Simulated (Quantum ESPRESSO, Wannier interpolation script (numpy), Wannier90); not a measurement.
# Fe: Hall response under strain, part 2 of 2

How sensitive is the Hall response of Fe to the lattice?

Quantum ESPRESSO and Wannier90; PBE, plane waves, spinors with spin–orbit coupling; Wannier interpolation.

So far. Step 6 (Interpolation on dense meshes): On the meshes from coarse to fine the spin Hall component z:xy at 300 K reads 38, 23 and 24 (hbar/e) S/cm. The value is small, and the last step changes it by about 0.9.

The database entry behind the starting cell differs from later determinations by our own check (an axis about 0.7 % long against later determinations), so it need not match the best structure at ambient conditions.

**7. The state with spin–orbit coupling, Quantum ESPRESSO**

Level of this step: PBE plane-wave DFT on spinors with spin-orbit coupling, PseudoDojo norm-conserving fully relativistic potentials (Quantum ESPRESSO).

The cell is changed (axial strain -0.040, counted from the unstrained cell), and the chain is run anew.

Starting order: parallel moments, majority spin along (0.00, 0.00, 1.00).

The cell differs from the one that the last finished run ended in (α 109.5 → 107.9°, β 109.5 → 107.9°, γ 109.5 → 112.7°; other edges change by under 0.2 %).

File scf.in:

```
&control
  calculation = 'scf', prefix = 'w', outdir = './tmp', pseudo_dir = './pseudo'
/
&system
  ibrav = 0, nat = 1, ntyp = 1
  ecutwfc = 77
  occupations = 'smearing', smearing = 'fd', degauss = 0.003675
  nbnd = 29
  noncolin = .true., lspinorb = .true.
  starting_magnetization(1) = 0.234, angle1(1) = 0.0000, angle2(1) = 0.0000
/
&electrons
  conv_thr = 1e-09, mixing_beta = 0.4, mixing_mode = 'plain', electron_maxstep = 100
/
CELL_PARAMETERS angstrom
 -1.47275571 1.47275571 1.38528000
 1.47275571 -1.47275571 1.38528000
 1.47275571 1.47275571 -1.38528000
ATOMIC_SPECIES
 Fe 1.0 Fe.upf
ATOMIC_POSITIONS crystal
 Fe 0.00000000 0.00000000 0.00000000
K_POINTS automatic
 10 10 10 0 0 0
```

On the command line:

```bash
$ OMP_NUM_THREADS=1 mpirun -n 4 pw.x -nk 4 -in scf.in > scf.out
```

Output:

```text
[excerpt: banner, timings and solver notes left out]
[banner, memory and clock lines left out]
     bravais-lattice index     =            0
     lattice parameter (alat)  =       4.7270  a.u.
     unit-cell volume          =      81.1065 (a.u.)^3
     number of atoms/cell      =            1
     number of atomic types    =            1
     number of electrons       =        16.00
[...]
xc contribution           =     -35.54875908 Ry
     ewald contribution        =    -170.81056389 Ry
     total magnetization       =    -0.00    -0.00     2.39 Bohr mag/cell
     absolute magnetization    =     2.56 Bohr mag/cell
     convergence has been achieved in  12 iterations
     XML data file, charge density, pseudopotentials, collected wavefunctions
                                        0.00s GPU  (    1150 calls)
                                        0.00s GPU  (    1150 calls)
[key lines of the parts left out:]
!    total energy              =    -250.64080941 Ry
the Fermi energy is    17.3215 ev
```

It took 26 s on 4 MPI ranks of Arm Neoverse V2, shared host; 1.7 min of CPU time.

Numbers from this step:

```yaml
fermi_energy: 17.32 eV
magnetization: 0, 0, 2.39 μB
absolute_magnetization: 2.56 μB
```

The run ends ferromagnetic, in the typed pattern.

**8. Wannier90**

Wannier90 is run for this member, with no localisation steps.

File w.win:

```
num_wann = 18
num_bands = 38
exclude_bands = 1-8
dis_win_max = 65.59
dis_froz_max = 20.32
dis_num_iter = 100
dis_conv_tol = 1e-7
dis_mix_ratio = 0.8
num_iter = 0
conv_tol = 1e-6
conv_window = 4
num_print_cycles = 50
guiding_centres = true
spinors = true
spn_formatted = true
write_u_matrices = true
begin projections
f=0.000000,0.000000,0.000000:s;p;d
end projections
begin unit_cell_cart
ang
 -1.47275571 1.47275571 1.38528000
 1.47275571 -1.47275571 1.38528000
 1.47275571 1.47275571 -1.38528000
end unit_cell_cart
begin atoms_frac
Fe 0.00000000 0.00000000 0.00000000
end atoms_frac
mp_grid = 7 7 7
begin kpoints
 0.0000000000 0.0000000000 0.0000000000
 0.0000000000 0.0000000000 0.1428571429
 0.0000000000 0.0000000000 0.2857142857
 ... (the rest of the uniform mesh)
end kpoints
```

On the command line:

```bash
$ OMP_NUM_THREADS=1 mpirun -n 4 wannier90.x w > wannier90.out
```

Output:

```text
[excerpt: banners, tables of k-points and intermediate centres left out]
                                    SYSTEM
                                    ------
                              Lattice Vectors (Ang)
                    a_1    -1.472756   1.472756   1.385280
                    a_2     1.472756  -1.472756   1.385280
                    a_3     1.472756   1.472756  -1.385280
                   Unit Cell Volume:      12.01874  (Ang^3)
                        Reciprocal-Space Vectors (Ang^-1)
                    b_1    -0.000000   2.133139   2.267839
[...]
 All done: wannier90 exiting
```

This step gave:

```
gauge-invariant spread : 10.33 Å²
diagonal spread        : 1.23e-5 Å²
off-diagonal spread    : 8.546 Å²
total spread           : 18.88 Å²
```

Interpolated by postw90 (geninterp) along a path through the zone, the model misses the run's bands near the Fermi energy by 7.6 meV r.m.s. (64 meV at most).

**9. Berry-phase sums**

The same sums are made on Wannier90's model.

File berry.in:

```
seed = w
model = wannier90
reduce_mesh = true
fermi_energy = 17.32154
temperature = 300
threads = 4
electrons = 8
moments = 0.000 0.000 2.470
meshes = 49 49 49  105 105 105  154 154 154
outer_window = 8.98 65.59
frozen_window = 8.98 20.32
broadening = 0.1
plane = -0.5 -0.5 -0.0  1 0 0  0 1 0
plane_points = 61
node_window = 0.2
node_mesh = 14
```

On the command line:

```bash
$ python berry.py berry.in
```

Output:

```text
Wannier interpolation of Berry-phase quantities

 bands 38, functions 18, k-points 343 (7 7 7), neighbours 12
 states in the outer window: 30 to 37; frozen: 10 to 12
 subspace: Omega_I = 10.3334 A^2 [...]; least singular value of the projections 2.42e-01; [...]; share on the trial orbitals 0.9837
 total spread 18.8792 A^2
   n      centre (A)                     spread (A^2)
   1    0.0000    0.0000    0.0000     1.6735
   2    0.0000    0.0000    0.0000     1.7302
   3    0.0000    0.0000    0.0000     1.6459
   4    0.0000    0.0000    0.0000     1.6987
   5    0.0000    0.0000    0.0000     1.6416
   6    0.0000    0.0000    0.0000     1.7028
[...]
sums are averaged over 16 operations of the point group (8 with time reversal)
 Fermi level of the model for 8 electrons at 300 K: 17.2947 eV (-27 meV from the typed one)
 model ready after 8 s

 anomalous Hall conductivity at the Fermi level (S/cm)
   mesh            T = 0: yz          zx          xy    |  T: yz          zx          xy       seconds   points summed
   49   49   49          0.0         0.0      -883.6  |         0.0         0.0      -778.7      13.7    117649
  105  105  105          0.0         0.0      -933.9  |         0.0         0.0      -908.3      11.5     98784
  154  154  154          0.0         0.0      -854.2  |         0.0         0.0      -782.7      32.9    286062
 mesh 49 49 49: spin Hall z:xy x:yz y:zx     -72.6     741.1     568.1; orbital    1742.1    1463.0    1315.3; Nernst   0.000   0.000  -0.615
 mesh 105 105 105: spin Hall z:xy x:yz y:zx     -61.2     659.4     586.4; orbital    1797.3    1541.4    1364.8; Nernst   0.000   0.000  -0.247
 mesh 154 154 154: spin Hall z:xy x:yz y:zx     -77.4     700.4     597.8; orbital    1766.6    1543.1    1334.1; Nernst   0.000   0.000   0.158
 largest part removed by the averaging on the shifted mesh 49 49 49 (noise of model and mesh): ahc 13, shc 219, ohc 13

 at the Fermi level, T = 300 K: states below 8.000, density of states 1.142 /eV a cell
 anomalous Nernst conductivity yz zx xy (A/(m K)):     0.000     0.000     0.158
 plasma energies xx yy zz (eV):    6.126    6.126    6.343
 spin moment of the model (muB):    0.000    0.000    2.434
 orbital moment about the atoms (muB):   0.0000   0.0000   0.0586
 spin Hall conductivity ((hbar/e) S/cm); rows current, columns field
   x         0.0        0.0        0.0
             0.0        0.0      700.4
             0.0     -597.8        0.0
   y         0.0        0.0     -700.4
             0.0        0.0        0.0
           597.8        0.0        0.0
   z         0.0      -77.4        0.0
            77.4        0.0        0.0
             0.0        0.0        0.0
 orbital (atom-centred) Hall conductivity ((hbar/e) S/cm); rows current, columns field
   x         0.0        0.0        0.0
             0.0        0.0     1543.1
             0.0    -1334.1        0.0
   y         0.0        0.0    -1543.1
             0.0        0.0        0.0
          1334.1        0.0        0.0
   z         0.0     1766.6        0.0
         -1766.6        0.0        0.0
             0.0        0.0        0.0
[...]
curvature map on 61 x 61 points: largest |Omega| x y z (A^2)       20.5       20.5       17.1

 touching points of neighbouring bands within 0.2 eV: 16 found (2 s; the search isn't exhaustive)
    k (fractional)              lower band  E-EF (eV)  Chern number
   0.4603   0.0706  -0.0706        7       0.128 line or unresolved
   0.0706   0.4603  -0.0706        7       0.128 line or unresolved
  -0.4603  -0.0706   0.4603        7       0.128 line or unresolved
  -0.0706  -0.4603   0.4603        7       0.128 line or unresolved
   0.4986  -0.4986  -0.1920        7       0.039 line or unresolved
   0.1856  -0.1856  -0.4601        7      -0.005 line or unresolved
  -0.1856   0.1856  -0.4601        7      -0.005 line or unresolved
  -0.0706  -0.4603   0.0706        7       0.128 line or unresolved
  -0.4603  -0.0706   0.0706        7       0.128 line or unresolved
   0.4355  -0.4355  -0.4761        6      -0.120 line or unresolved
  -0.4355   0.4355  -0.4762        6      -0.120 line or unresolved
  -0.1175  -0.1175   0.1175        9       0.096       +1
   0.1175   0.1175  -0.1175        9       0.096       -1
   0.4980  -0.4980   0.4358        6      -0.101 line or unresolved
  -0.1103  -0.1103   0.1103        8       0.053       -1
   0.4957  -0.4957  -0.4358        6      -0.102 line or unresolved

 done after 71 s
```

Elapsed: 71 s, on 4 threads; peak memory 0.49 GiB; 4.4 min of CPU time.

Counting electrons on the dense mesh moves the Fermi energy by -27 meV from the typed one; the mesh and smearing of the self-consistent run and the miss of the model all enter. All sums of the script use the moved value.

The model follows the run's bands within 1.5 eV of the Fermi energy to 7.6 meV r.m.s. and 64 meV at worst, inside the 50 and 400 meV that were set as limits.

On the meshes from coarse to fine the Hall conductivity along the spin axis at 300 K reads -779, -908 and -783 S/cm. The last step changes it by about 16 %, so the sum is not converged.

On the meshes from coarse to fine the spin Hall component z:xy at 300 K reads -73, -61 and -77 (hbar/e) S/cm. The last step changes it by about 21 %, so the sum is not converged.

**10. The other members**

The remaining members follow the same steps, on meshes that follow the cell. Their meshes and the values on the three meshes of the zone sum are listed; a run whose values don't stand shows the reason.

```
                run  SCF mesh  Wannier mesh   finest sum  net moment (μB)  Hall value where the run is magnetic, else spin Hall, on the three meshes
axial strain -0.020  10×10×10         7×7×7  154×154×154             2.34                                                           -919, -929, -888
axial strain +0.020  10×10×10         7×7×7  154×154×154             2.34                                                           -713, -662, -658
axial strain +0.040  10×10×10         7×7×7  154×154×154             2.37                                                           -653, -759, -685
```

**11. The runs together**

```
                run  Hall conductivity along the spin axis (S/cm)  spin Hall conductivity ((hbar/e) S/cm)  miss along the path near the Fermi energy, r.m.s. (eV)
         unstrained                                          -799                                      24                                                  0.0067
axial strain -0.040                                          -783                                     -77                                                  0.0076
axial strain -0.020                                          -888                                     -60                                                  0.0101
axial strain +0.020                                          -658                                     112                                                  0.0075
axial strain +0.040                                          -685                                     130                                                  0.0075
```

The runs together. The anomalous Hall conductivity by shift of the Fermi energy, zero at the neutral filling:

```
shift of the Fermi energy (eV)  unstrained (S/cm)  axial strain -0.040 (S/cm)  axial strain -0.020 (S/cm)  axial strain +0.020 (S/cm)  axial strain +0.040 (S/cm)
                         -1.50                126                         139                         101                         176                         326
                         -1.40                284                         251                         192                         367                         341
                         -1.25              -25.6                        -982                        -302                        -393                       -1044
                         -1.15              -1011                       -1740                        -940                       -1352                       -1119
                         -1.00              -1652                        -526                       -1717                        -702                       -1107
                         -0.90               -268                         246                         1.1                        -620                        -903
                         -0.80                461                         246                         660                         230                        -104
                         -0.65                195                         143                         515                        -391                        -460
                         -0.55                220                         481                         431                       -82.1                        -255
                         -0.40               -212                         156                          65                        -328                        -396
                         -0.30               -322                        -250                        -272                        -390                        -576
                         -0.20               -453                        -515                        -544                        -431                        -669
                         -0.05               -794                        -733                        -859                        -731                        -778
                          0.00               -799                        -783                        -888                        -658                        -685
                          0.05               -720                        -753                        -940                        -594                        -620
                          0.20               -525                        -731                        -606                        -565                        -479
                          0.30               -469                        -527                        -446                        -541                        -656
                          0.40               -418                        -412                        -392                        -464                        -542
                          0.55               -376                        -373                        -388                        -429                        -470
                          0.65               -368                        -370                        -369                        -417                        -464
                          0.80               -360                        -378                        -360                        -422                        -489
                          0.90               -355                        -348                        -337                        -412                        -487
                          1.00               -339                        -338                        -334                        -396                        -455
                          1.15               -336                        -357                        -345                        -374                        -423
                          1.25               -351                        -370                        -349                        -374                        -422
                          1.40               -386                        -352                        -331                        -407                        -470
                          1.50               -399                        -334                        -316                        -439                        -443
```

**12. What came out**

| Item | Value |
| --- | --- |
| Hall conductivity along the spin axis, unstrained | -799 S/cm |
| Hall conductivity along the spin axis, axial strain -0.040 | -783 S/cm, in doubt |
| Hall conductivity along the spin axis, axial strain -0.020 | -888 S/cm |
| Hall conductivity along the spin axis, axial strain +0.020 | -658 S/cm |
| Hall conductivity along the spin axis, axial strain +0.040 | -685 S/cm, in doubt |

What this shows: The Hall conductivity along the spin axis spans -888 to -658, but some of these values are in doubt, so no trend is shown. In doubt for unstrained: the spin Hall value (on the coarsest mesh the averaging over the point group removed a part that isn't small against it). In doubt for axial strain -0.040: the Hall value (not converged in the mesh) and the spin Hall value (not converged in the mesh; on the coarsest mesh the averaging over the point group removed a part that isn't small against it). In doubt for axial strain -0.020: the spin Hall value (not converged in the mesh; on the coarsest mesh the averaging over the point group removed a part that isn't small against it). In doubt for axial strain +0.020: the spin Hall value (on the coarsest mesh the averaging over the point group removed a part that isn't small against it). In doubt for axial strain +0.040: the Hall value (not converged in the mesh) and the spin Hall value (not converged in the mesh; on the coarsest mesh the averaging over the point group removed a part that isn't small against it). The net moments of the self-consistent runs, an atom, are 2.32 μB (unstrained), 2.39 μB (axial strain -0.040), 2.34 μB (axial strain -0.020), 2.34 μB (axial strain +0.020) and 2.37 μB (axial strain +0.040). The last mesh step of the sums reaches 126 S/cm, and differences under that aren't resolved. Axial strain changes the main axis by the stated share at fixed volume. Only the intrinsic part is computed; wherever there are carriers, scattering adds side-jump and skew parts of either sign. The typed magnetic state was kept.

[Logs and program files are shortened in this print: banners, set-up blocks, solver, clock and traceback lines can be left out without a mark of their own.]

[Logs are printed without paths, hosts, clocks, repeated set-up lines and the standing remarks that a program may print on its own settings, such as how far it seeks lower states.]

[Hosts, paths, dates, database ids (printed as entryN), source tags and the programs' standing remarks are cut or masked in the printed files.]

[Where a cell is said to come from a database of computed structures, the database is the Materials Project.]

[Lattice constants of own cells that a recipe calls measured were typed without a cited source.]

[This study's Quantum ESPRESSO runs used version 7.5.]
